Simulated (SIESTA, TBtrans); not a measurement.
# Green-function transport: point contact of two Al(111) tips, apexes (Al and Al) 2.71 Å apart as built, 3 x 3 cell, first of a series, part 2 of 4

The experiment to be met: the first peak of the conductance histogram of aluminium at 4.2 K lies at about 0.8 G0 and is taken as a one-atom contact (Quantum properties of atomic-sized conductors (review, 2002), arXiv cond-mat/0208239). How does the conductance change along a series of junctions, the first being point contact of two Al(111) tips, apexes (Al and Al) 2.71 Å apart as built, 3 x 3 cell? The current runs along the third cell vector; the first and last atoms are layers of the leads.

SIESTA 5.4.2 and TBtrans 5.4.2; PBE, numerical atomic orbitals (DZP), PseudoDojo norm-conserving files converted to PSML; Green functions with half-infinite leads (the session's first sound run).

So far. Step 2 (The electrode): SIESTA lists orbital radii in bohr. The longest on the lead's atoms, 7.97 bohr, is 4.22 Å, so two such orbitals overlap up to 8.43 Å; the nearest atoms of layers two apart are 9.47 Å apart. The projectors of the pseudopotentials let the Hamiltonian reach a little farther than the overlap. Step 3 (The junction at zero bias, case apex distance 2.71 Å): This run is periodic; the leads' self-energies come in only at the next step.

## Step 4: T(E) at 0 V, case apex distance 2.71 Å

This step: PBE, numerical atomic orbitals (DZP), PseudoDojo norm-conserving files converted to PSML; Hamiltonian of the periodic cell between leads' self-energies (TBtrans 5.4.2).

With the Hamiltonian fixed, the transmission follows on an energy grid along the real axis; no further self-consistency is needed.

The input, TBT.fdf:

```
TS.Voltage 0 eV
TBT.HS DEV.TSHS
%block TBT.k
  4 0 0 0.0
  0 4 0 0.0
  0 0 1 0.0
%endblock TBT.k
%block TBT.Contour.line
  from -1.02 eV to 1.02 eV
  delta 0.04 eV
  method mid-rule
%endblock TBT.Contour.line
TBT.T.Bulk true
TBT.DOS.Gf true
TBT.T.Eig 3
TBT.Elecs.Eta 0.0001 eV
%include DEV.fdf
```

Command:

```bash
OMP_NUM_THREADS=1 mpirun -n 4 tbtrans TBT.fdf > s0.tbt0.out
```

What it wrote:

```text
[set-up: chosen lines alone; mixer, timer, moment and ruler lines and repeats of a warning are left out throughout]
                           *  WELCOME TO TBtrans  *
reinit: Reading from file TBT.fdf
reinit: System Label: DEV
tbt: Number of transport k-points = 10
tbt: Electronic temperature (reference)             =  300.0000 K
tbt: No applied bias
tbt:           >> Electrodes <<
tbt: >> Left
tbt:   Chemical shift                               =    0.000000 eV
tbt:   Electronic temperature                       =  300.000000 K
tbt:   Electrode self-energy imaginary Eta          =  0.1000E-03 eV
tbt: >> Right
tbt:   Chemical shift                               =    0.000000 eV
tbt:   Electronic temperature                       =  300.000000 K
tbt:   Electrode self-energy imaginary Eta          =  0.1000E-03 eV
ts:              >> TBtrans contour <<
 Left principal cell is extending out with 3456 elements:
    Atom 19 connects with atom 2
    Orbital 245 connects with orbital 24
    Hamiltonian value: |H(245,17574)|@R=2 =  0.108E-06 eV
    Overlap          :  S(245,17574)|@R=2 =   0.00
 Right principal cell is extending out with 3456 elements:
    Atom 2 connects with atom 19
    Orbital 24 connects with orbital 245
    Hamiltonian value: |H(24,26570)|@R=-2 =  0.108E-06 eV
    Overlap          :  S(24,26570)|@R=-2 =   0.00
Region (17): [A]-device
  [ 28 -- 44 ]
  [ 1 -- 27 ]
  [ 28 -- 32 ]
  [ 45 -- 71 ]
  [ 32 -- 44 ]
Region (2): [TRI] device region
tbt: [memory] sum of electrode and sparse: 68.356 MB
tbt: Estimated file size of DEV.TBT.nc: 1.818 MB
[...]
Currents (ensure entire Fermi function window):
Left -> Right, V [V] / I [A]:  0.00000     V /  0.00000     A
Left -> Right, V [V] / P [W]:  0.00000     V /  0.00000     W
```

It took 9.9 min on 4 MPI ranks of Arm Neoverse V1, shared host; peak memory 0.58 GiB.

This step gave:

| Item | Value |
| --- | --- |
| transmission at the Fermi level | 1.074 |
| open channels of the lead | 12.06 |
| conductance | 1.092 G₀ |

One spin. Table of transmission by energy, zero at the Fermi level:

energy (eV), transmission and a bar from the least value:
```
   -1.000       0.92 
   -0.960       0.93 
   -0.880       0.94 #
   -0.840       0.95 #
   -0.800       0.95 #
   -0.720       0.94 #
   -0.680       0.95 #
   -0.640       0.95 #
   -0.560       0.98 ##
   -0.520       0.99 ###
   -0.440       0.99 ###
   -0.400       0.99 ###
   -0.360       1.01 ###
   -0.280       1.04 #####
   -0.240       1.07 ######
   -0.200       1.09 #######
   -0.120       1.22 ###########
   -0.080       1.13 ########
   -0.040       1.06 #####
    0.000       1.07 ######
    0.040       1.10 #######
    0.080       1.14 ########
    0.120       1.17 #########
    0.200       1.22 ############
    0.240       1.25 #############
    0.280       1.28 ##############
    0.360       1.22 ###########
    0.400       1.22 ############
    0.440       1.24 ############
    0.520       1.28 ##############
    0.560       1.30 ###############
    0.640       1.36 #################
    0.680       1.40 ##################
    0.720       1.43 ####################
    0.800       1.53 #######################
    0.840       1.57 #########################
    0.880       1.60 ##########################
    0.960       1.67 #############################
    1.000       1.71 ##############################
```

At the mean Fermi level; k in fractions of b1, b2. Transmission by k:

| k1 | k2 | weight | t |
| --- | --- | --- | --- |
| -0.25 | 5.68e-18 | 0.125 | 1.114 |
| 0 | 0 | 0.0625 | 1.077 |
| 0.5 | -1.14e-17 | 0.0625 | 0.6567 |
| -0.25 | 0.25 | 0.125 | 1.243 |
| 0 | 0.25 | 0.125 | 1.114 |
| 0.25 | 0.25 | 0.125 | 1.114 |
| 0.5 | 0.25 | 0.125 | 1.243 |
| -0.25 | 0.5 | 0.125 | 1.243 |
| 0 | 0.5 | 0.0625 | 0.6567 |
| 0.5 | 0.5 | 0.0625 | 0.6567 |

One spin. The open channels of the lead by energy, zero at the Fermi level:

energy (eV), open channels of the lead and a bar from the least value:
```
   -1.000       11.3 ###
   -0.920       12.1 ########
   -0.880       12.1 ########
   -0.800       12.1 ########
   -0.720       11.3 ###
   -0.640       11.3 ###
   -0.600       12.1 ########
   -0.520       10.9 
   -0.440       10.9 
   -0.360       10.9 
   -0.320       10.9 
   -0.240       11.7 #####
   -0.160       12.4 ###########
   -0.120       11.7 #####
   -0.040       12.1 ########
    0.000       12.1 ########
    0.040       12.1 ########
    0.120       11.3 ###
    0.160       11.3 ###
    0.240       12.4 ###########
    0.320       12.1 ########
    0.360       12.1 ########
    0.440       12.1 ########
    0.520       12.4 ###########
    0.600       12.4 ###########
    0.640       12.4 ###########
    0.720       12.4 ###########
    0.800       13.9 ######################
    0.880       14.7 ###########################
    0.920       14.7 ###########################
    1.000       15.1 ##############################
```

Table of eigenchannel transmission by energy, zero at the Fermi level:

| energy (eV) | channel 1 | channel 2 | channel 3 |
| --- | --- | --- | --- |
| -1.000 | 0.775 | 0.0746 | 0.0696 |
| -0.960 | 0.775 | 0.0804 | 0.0733 |
| -0.880 | 0.770 | 0.0918 | 0.0804 |
| -0.840 | 0.765 | 0.0984 | 0.0845 |
| -0.800 | 0.759 | 0.103 | 0.0867 |
| -0.720 | 0.752 | 0.105 | 0.0825 |
| -0.680 | 0.750 | 0.109 | 0.0863 |
| -0.640 | 0.747 | 0.113 | 0.0920 |
| -0.560 | 0.732 | 0.139 | 0.105 |
| -0.520 | 0.734 | 0.152 | 0.101 |
| -0.440 | 0.759 | 0.124 | 0.103 |
| -0.400 | 0.770 | 0.121 | 0.104 |
| -0.360 | 0.781 | 0.121 | 0.105 |
| -0.280 | 0.799 | 0.128 | 0.114 |
| -0.240 | 0.810 | 0.134 | 0.123 |
| -0.200 | 0.814 | 0.150 | 0.131 |
| -0.120 | 0.806 | 0.235 | 0.180 |
| -0.080 | 0.784 | 0.214 | 0.135 |
| -0.040 | 0.777 | 0.172 | 0.110 |
| 0.000 | 0.790 | 0.166 | 0.119 |
| 0.040 | 0.805 | 0.173 | 0.127 |
| 0.080 | 0.818 | 0.183 | 0.135 |
| 0.120 | 0.831 | 0.193 | 0.143 |
| 0.200 | 0.852 | 0.209 | 0.160 |
| 0.240 | 0.850 | 0.225 | 0.174 |
| 0.280 | 0.848 | 0.243 | 0.185 |
| 0.360 | 0.842 | 0.208 | 0.171 |
| 0.400 | 0.852 | 0.206 | 0.165 |
| 0.440 | 0.862 | 0.207 | 0.166 |
| 0.520 | 0.872 | 0.227 | 0.179 |
| 0.560 | 0.876 | 0.240 | 0.189 |
| 0.640 | 0.884 | 0.267 | 0.212 |
| 0.680 | 0.890 | 0.279 | 0.227 |
| 0.720 | 0.900 | 0.288 | 0.246 |
| 0.800 | 0.912 | 0.331 | 0.289 |
| 0.840 | 0.915 | 0.349 | 0.304 |
| 0.880 | 0.917 | 0.365 | 0.318 |
| 0.960 | 0.923 | 0.399 | 0.349 |
| 1.000 | 0.926 | 0.418 | 0.364 |

The conductance is 1.09 G0. The largest eigenchannels at the Fermi level pass 0.79, 0.17 and 0.12 (means over the transverse mesh). By hand: With G0 = 2e²/h = 77.48 µS, G = 1.09 × 77.48 µS = 84.6 µS, a resistance of 11.8 kΩ a cell.

## Step 5: Self-consistent junction, 0 V, case apex distance 2.86 Å

This step: PBE, numerical atomic orbitals (DZP), PseudoDojo norm-conserving files converted to PSML; periodic run of the junction (SIESTA 5.4.2).

Changed here: apex distance 2.86 Å.

The input, DEV.fdf:

```
SystemLabel DEV
NumberOfAtoms 71
NumberOfSpecies 1
%block ChemicalSpeciesLabel
  1 13 Al
%endblock ChemicalSpeciesLabel
LatticeConstant 1.0 Ang
%block LatticeVectors
  8.570134 0.000000 0.000000
  4.285067 7.421954 0.000000
  0.000000 0.000000 25.951701
%endblock LatticeVectors
AtomicCoordinatesFormat Ang
%block AtomicCoordinatesAndAtomicSpecies
  0.000000 0.000000 1.166248 1
  1.428356 2.473985 1.166248 1
  2.856711 4.947969 1.166248 1
  2.856711 0.000000 1.166248 1
  4.285067 2.473985 1.166248 1
  5.713423 4.947969 1.166248 1
  5.713423 0.000000 1.166248 1
  7.141778 2.473985 1.166248 1
  8.570134 4.947969 1.166248 1
  1.428356 0.824662 3.498743 1
  2.856711 3.298646 3.498743 1
  4.285067 5.772631 3.498743 1
  4.285067 0.824662 3.498743 1
  5.713423 3.298646 3.498743 1
  7.141778 5.772631 3.498743 1
  7.141778 0.824662 3.498743 1
  8.570134 3.298646 3.498743 1
  9.998490 5.772631 3.498743 1
  2.856711 1.649323 5.831238 1
  4.285067 4.123308 5.831238 1
  5.713423 6.597292 5.831238 1
  5.713423 1.649323 5.831238 1
  7.141778 4.123308 5.831238 1
  8.570134 6.597292 5.831238 1
  8.570134 1.649323 5.831238 1
  9.998490 4.123308 5.831238 1
  11.426846 6.597292 5.831238 1
  5.713423 4.947969 8.163733 1
  4.285067 2.473985 8.163733 1
  7.141778 2.473985 8.163733 1
  5.713423 3.298646 10.379603 1
  5.713423 3.298646 13.239603 1
  5.713423 4.947969 15.455473 1
  4.285067 2.473985 15.455473 1
  7.141778 2.473985 15.455473 1
  2.856711 1.649323 17.787969 1
  4.285067 4.123308 17.787969 1
  5.713423 6.597292 17.787969 1
  5.713423 1.649323 17.787969 1
  7.141778 4.123308 17.787969 1
  8.570134 6.597292 17.787969 1
  8.570134 1.649323 17.787969 1
  9.998490 4.123308 17.787969 1
  11.426846 6.597292 17.787969 1
  0.000000 0.000000 20.120464 1
  1.428356 2.473985 20.120464 1
  2.856711 4.947969 20.120464 1
  2.856711 0.000000 20.120464 1
  4.285067 2.473985 20.120464 1
  5.713423 4.947969 20.120464 1
  5.713423 0.000000 20.120464 1
  7.141778 2.473985 20.120464 1
  8.570134 4.947969 20.120464 1
  1.428356 0.824662 22.452959 1
  2.856711 3.298646 22.452959 1
  4.285067 5.772631 22.452959 1
  4.285067 0.824662 22.452959 1
  5.713423 3.298646 22.452959 1
  7.141778 5.772631 22.452959 1
  7.141778 0.824662 22.452959 1
  8.570134 3.298646 22.452959 1
  9.998490 5.772631 22.452959 1
  2.856711 1.649323 24.785454 1
  4.285067 4.123308 24.785454 1
  5.713423 6.597292 24.785454 1
  5.713423 1.649323 24.785454 1
  7.141778 4.123308 24.785454 1
  8.570134 6.597292 24.785454 1
  8.570134 1.649323 24.785454 1
  9.998490 4.123308 24.785454 1
  11.426846 6.597292 24.785454 1
%endblock AtomicCoordinatesAndAtomicSpecies
XC.Functional GGA
XC.Authors PBE
PAO.BasisSize DZP
PAO.EnergyShift 0.01 Ry
PAO.SplitNorm 0.15
Mesh.Cutoff 250 Ry
ElectronicTemperature 300 K
Spin non-polarized
MaxSCFIterations 200
SCF.MustConverge true
SCF.DM.Tolerance 0.0001
SCF.H.Tolerance 0.001 eV
SCF.Mixer.Method Pulay
SCF.Mixer.Weight 0.05
SCF.Mixer.History 10
WriteMullikenPop 1
%block kgrid.MonkhorstPack
  4 0 0 0.0
  0 4 0 0.0
  0 0 2 0.0
%endblock kgrid.MonkhorstPack
%block TS.Elecs
  Left
  Right
%endblock TS.Elecs
%block TS.Elec.Left
  HS ELEC.TSHS
  chemical-potential Left
  semi-inf-direction -A3
  electrode-position 1
  bulk false
  Eta 0.0001 eV
  Out-of-core true
  tbt.Out-of-core false
%endblock TS.Elec.Left
%block TS.Elec.Right
  HS ELEC.TSHS
  chemical-potential Right
  semi-inf-direction +A3
  electrode-position end -1
  bulk false
  Eta 0.0001 eV
  Out-of-core true
  tbt.Out-of-core false
%endblock TS.Elec.Right
%block TS.ChemPots
  Left
  Right
%endblock TS.ChemPots
%block TS.ChemPot.Left
  mu V/2
  contour.eq
    begin
      C-Left
      T-Left
    end
%endblock TS.ChemPot.Left
%block TS.Contour.C-Left
  part circle
  from -30.0 eV + V/2 to -10 kT + V/2
  points 25
  method g-legendre
%endblock TS.Contour.C-Left
%block TS.Contour.T-Left
  part tail
  from prev to inf
  points 10
  method g-fermi
%endblock TS.Contour.T-Left
%block TS.ChemPot.Right
  mu -V/2
  contour.eq
    begin
      C-Right
      T-Right
    end
%endblock TS.ChemPot.Right
%block TS.Contour.C-Right
  part circle
  from -30.0 eV - V/2 to -10 kT - V/2
  points 25
  method g-legendre
%endblock TS.Contour.C-Right
%block TS.Contour.T-Right
  part tail
  from prev to inf
  points 10
  method g-fermi
%endblock TS.Contour.T-Right
TS.Elecs.Neglect.Principal true
TS.Contours.Eq.Pole 2.5 eV
%block TS.Contours.nEq
  neq
%endblock TS.Contours.nEq
%block TS.Contour.nEq.neq
  part line
  from -|V|/2 - 5 kT to |V|/2 + 5 kT
  delta 0.02 eV
  method mid-rule
%endblock TS.Contour.nEq.neq
SaveElectrostaticPotential true
DM.UseSaveDM true
SolutionMethod diagon
TS.HS.Save true
```

Command:

```bash
OMP_NUM_THREADS=1 mpirun -n 4 siesta DEV.fdf > s1.scf0.out
```

What it wrote:

```text
[...]
initatomlists: Number of atoms, orbitals, and projectors:     71   923  1278
siesta: k-grid: Number of k-points = 23
Attempting to read DM from file... Failed...
InitMesh: MESH = 72 x 72 x 250 = 1296000
[...]
iscf     Eharris(eV)        E_KS(eV)     FreeEng(eV)     dDmax    Ef(eV) dHmax(eV)
[...]
scf:   16    -4460.758171    -4460.758161    -4460.825457  0.000121 -4.405842  0.002069
   scf:   17    -4460.758168    -4460.758165    -4460.825461  0.000051 -4.405884  0.001288
   scf:   18    -4460.758175    -4460.758170    -4460.825466  0.000109 -4.405916  0.000434
   scf:   19    -4460.758174    -4460.758172    -4460.825467  0.000021 -4.405893  0.000430
[...]
SCF Convergence by DM+H criterion
max |DM_out - DM_in|         :     0.0000206968
max |H_out - H_in|      (eV) :     0.0004300257
SCF cycle converged after 19 iterations
siesta:         Total =   -4460.758172
siesta:         Fermi =      -4.405893
dhscf: Vacuum level (max, mean) =   -0.470783   -0.522003 eV
Job completed
```

It took 9.7 min on 4 MPI ranks; peak memory 2.1 GiB.

## Step 6: T(E) at 0 V, case apex distance 2.86 Å

This step: PBE, numerical atomic orbitals (DZP), PseudoDojo norm-conserving files converted to PSML; Hamiltonian of the periodic cell between leads' self-energies (TBtrans 5.4.2).

TBT.fdf is that of step 4.

Command:

```bash
OMP_NUM_THREADS=1 mpirun -n 4 tbtrans TBT.fdf > s1.tbt0.out
```

What it wrote:

```text
[set-up: chosen lines alone; mixer, timer, moment and ruler lines and repeats of a warning are left out throughout]
                           *  WELCOME TO TBtrans  *
reinit: Reading from file TBT.fdf
reinit: System Label: DEV
tbt: Number of transport k-points = 10
tbt: Electronic temperature (reference)             =  300.0000 K
tbt: No applied bias
tbt:           >> Electrodes <<
tbt: >> Left
tbt:   Chemical shift                               =    0.000000 eV
tbt:   Electronic temperature                       =  300.000000 K
[...]
Overlap          :  S(245,17574)|@R=2 =   0.00
 Right principal cell is extending out with 3456 elements:
    Atom 2 connects with atom 19
    Orbital 24 connects with orbital 245
    Hamiltonian value: |H(24,26570)|@R=-2 =  0.108E-06 eV
    Overlap          :  S(24,26570)|@R=-2 =   0.00
Region (17): [A]-device
  [ 28 -- 44 ]
  [ 1 -- 27 ]
  [ 28 -- 32 ]
  [ 45 -- 71 ]
  [ 32 -- 44 ]
Region (2): [TRI] device region
tbt: [memory] sum of electrode and sparse: 68.352 MB
tbt: Estimated file size of DEV.TBT.nc: 1.818 MB
[...]
Currents (ensure entire Fermi function window):
Left -> Right, V [V] / I [A]:  0.00000     V /  0.00000     A
Left -> Right, V [V] / P [W]:  0.00000     V /  0.00000     W
```

The job ended after 9.9 min (4 MPI ranks; peak memory 0.59 GiB).

One spin. Transmission against energy, zero at the Fermi level:

| energy (eV) | transmission |
| --- | --- |
| -1.000 | 0.947 |
| -0.920 | 0.958 |
| -0.880 | 0.961 |
| -0.800 | 0.963 |
| -0.720 | 0.955 |
| -0.640 | 0.963 |
| -0.600 | 0.969 |
| -0.520 | 0.985 |
| -0.440 | 0.992 |
| -0.360 | 1.01 |
| -0.320 | 1.03 |
| -0.240 | 1.06 |
| -0.160 | 1.10 |
| -0.120 | 1.17 |
| -0.040 | 1.04 |
| 0.000 | 1.06 |
| 0.040 | 1.09 |
| 0.120 | 1.14 |
| 0.160 | 1.16 |
| 0.240 | 1.20 |
| 0.320 | 1.19 |
| 0.360 | 1.18 |
| 0.440 | 1.19 |
| 0.520 | 1.22 |
| 0.600 | 1.26 |
| 0.640 | 1.28 |
| 0.720 | 1.34 |
| 0.800 | 1.41 |
| 0.880 | 1.46 |
| 0.920 | 1.49 |
| 1.000 | 1.54 |

The conductance is 1.07 G0, 1.6 % under that of the case apex distance 2.71 Å. The largest eigenchannels at the Fermi level pass 0.87, 0.11 and 0.080 (means over the transverse mesh).

## Step 7: The junction at zero bias, case apex distance 3.26 Å

This step: PBE, numerical atomic orbitals (DZP), PseudoDojo norm-conserving files converted to PSML; periodic run of the junction (SIESTA 5.4.2).

Changed here: apex distance 3.26 Å.

Edit DEV.fdf of step 5 so:

```diff
@@ -10,3 +10,3 @@
   4.285067 7.421954 0.000000
-  0.000000 0.000000 25.951701
+  0.000000 0.000000 26.351701
 %endblock LatticeVectors
@@ -45,42 +45,42 @@
   5.713423 3.298646 10.379603 1
-  5.713423 3.298646 13.239603 1
-  5.713423 4.947969 15.455473 1
-  4.285067 2.473985 15.455473 1
-  7.141778 2.473985 15.455473 1
-  2.856711 1.649323 17.787969 1
-  4.285067 4.123308 17.787969 1
-  5.713423 6.597292 17.787969 1
-  5.713423 1.649323 17.787969 1
-  7.141778 4.123308 17.787969 1
-  8.570134 6.597292 17.787969 1
-  8.570134 1.649323 17.787969 1
-  9.998490 4.123308 17.787969 1
-  11.426846 6.597292 17.787969 1
-  0.000000 0.000000 20.120464 1
-  1.428356 2.473985 20.120464 1
-  2.856711 4.947969 20.120464 1
-  2.856711 0.000000 20.120464 1
-  4.285067 2.473985 20.120464 1
-  5.713423 4.947969 20.120464 1
-  5.713423 0.000000 20.120464 1
-  7.141778 2.473985 20.120464 1
-  8.570134 4.947969 20.120464 1
-  1.428356 0.824662 22.452959 1
-  2.856711 3.298646 22.452959 1
-  4.285067 5.772631 22.452959 1
-  4.285067 0.824662 22.452959 1
-  5.713423 3.298646 22.452959 1
-  7.141778 5.772631 22.452959 1
-  7.141778 0.824662 22.452959 1
-  8.570134 3.298646 22.452959 1
-  9.998490 5.772631 22.452959 1
-  2.856711 1.649323 24.785454 1
-  4.285067 4.123308 24.785454 1
-  5.713423 6.597292 24.785454 1
-  5.713423 1.649323 24.785454 1
-  7.141778 4.123308 24.785454 1
-  8.570134 6.597292 24.785454 1
-  8.570134 1.649323 24.785454 1
-  9.998490 4.123308 24.785454 1
-  11.426846 6.597292 24.785454 1
+  5.713423 3.298646 13.639603 1
+  5.713423 4.947969 15.855473 1
+  4.285067 2.473985 15.855473 1
+  7.141778 2.473985 15.855473 1
+  2.856711 1.649323 18.187969 1
+  4.285067 4.123308 18.187969 1
+  5.713423 6.597292 18.187969 1
+  5.713423 1.649323 18.187969 1
+  7.141778 4.123308 18.187969 1
+  8.570134 6.597292 18.187969 1
+  8.570134 1.649323 18.187969 1
+  9.998490 4.123308 18.187969 1
+  11.426846 6.597292 18.187969 1
+  0.000000 0.000000 20.520464 1
+  1.428356 2.473985 20.520464 1
+  2.856711 4.947969 20.520464 1
+  2.856711 0.000000 20.520464 1
+  4.285067 2.473985 20.520464 1
+  5.713423 4.947969 20.520464 1
+  5.713423 0.000000 20.520464 1
+  7.141778 2.473985 20.520464 1
+  8.570134 4.947969 20.520464 1
+  1.428356 0.824662 22.852959 1
+  2.856711 3.298646 22.852959 1
+  4.285067 5.772631 22.852959 1
+  4.285067 0.824662 22.852959 1
+  5.713423 3.298646 22.852959 1
+  7.141778 5.772631 22.852959 1
+  7.141778 0.824662 22.852959 1
+  8.570134 3.298646 22.852959 1
+  9.998490 5.772631 22.852959 1
+  2.856711 1.649323 25.185454 1
+  4.285067 4.123308 25.185454 1
+  5.713423 6.597292 25.185454 1
+  5.713423 1.649323 25.185454 1
+  7.141778 4.123308 25.185454 1
+  8.570134 6.597292 25.185454 1
+  8.570134 1.649323 25.185454 1
+  9.998490 4.123308 25.185454 1
+  11.426846 6.597292 25.185454 1
 %endblock AtomicCoordinatesAndAtomicSpecies
```

Command:

```bash
OMP_NUM_THREADS=1 mpirun -n 4 siesta DEV.fdf > s2.scf0.out
```

What it wrote:

```text
[...]
initatomlists: Number of atoms, orbitals, and projectors:     71   923  1278
siesta: k-grid: Number of k-points = 23
Attempting to read DM from file... Failed...
InitMesh: MESH = 72 x 72 x 256 = 1327104
[...]
iscf     Eharris(eV)        E_KS(eV)     FreeEng(eV)     dDmax    Ef(eV) dHmax(eV)
[...]
scf:   15    -4460.480852    -4460.480839    -4460.547884  0.000072 -4.406031  0.002189
   scf:   16    -4460.480871    -4460.480856    -4460.547897  0.000168 -4.406154  0.001562
   scf:   17    -4460.480868    -4460.480862    -4460.547902  0.000069 -4.406175  0.001208
   scf:   18    -4460.480873    -4460.480868    -4460.547906  0.000098 -4.406181  0.000577
[...]
SCF Convergence by DM+H criterion
max |DM_out - DM_in|         :     0.0000975614
max |H_out - H_in|      (eV) :     0.0005770934
SCF cycle converged after 18 iterations
siesta:         Total =   -4460.480868
siesta:         Fermi =      -4.406181
dhscf: Vacuum level (max, mean) =   -0.443673   -0.492108 eV
Job completed
```

Run time: 9.3 min. Hardware: 4 MPI ranks; peak memory 2.1 GiB.

(Continued in part 3 of 4.)

[Logs are printed without paths, hosts, clocks, repeated set-up lines and the standing remarks that a program may print on its own settings, such as how far it seeks lower states.]

[Hosts, paths, dates, database ids (printed as entryN), source tags and the programs' standing remarks are cut or masked in the printed files.]

[The hand estimate by Mott's formula is printed only where it lies within 25 % of the full integral.]
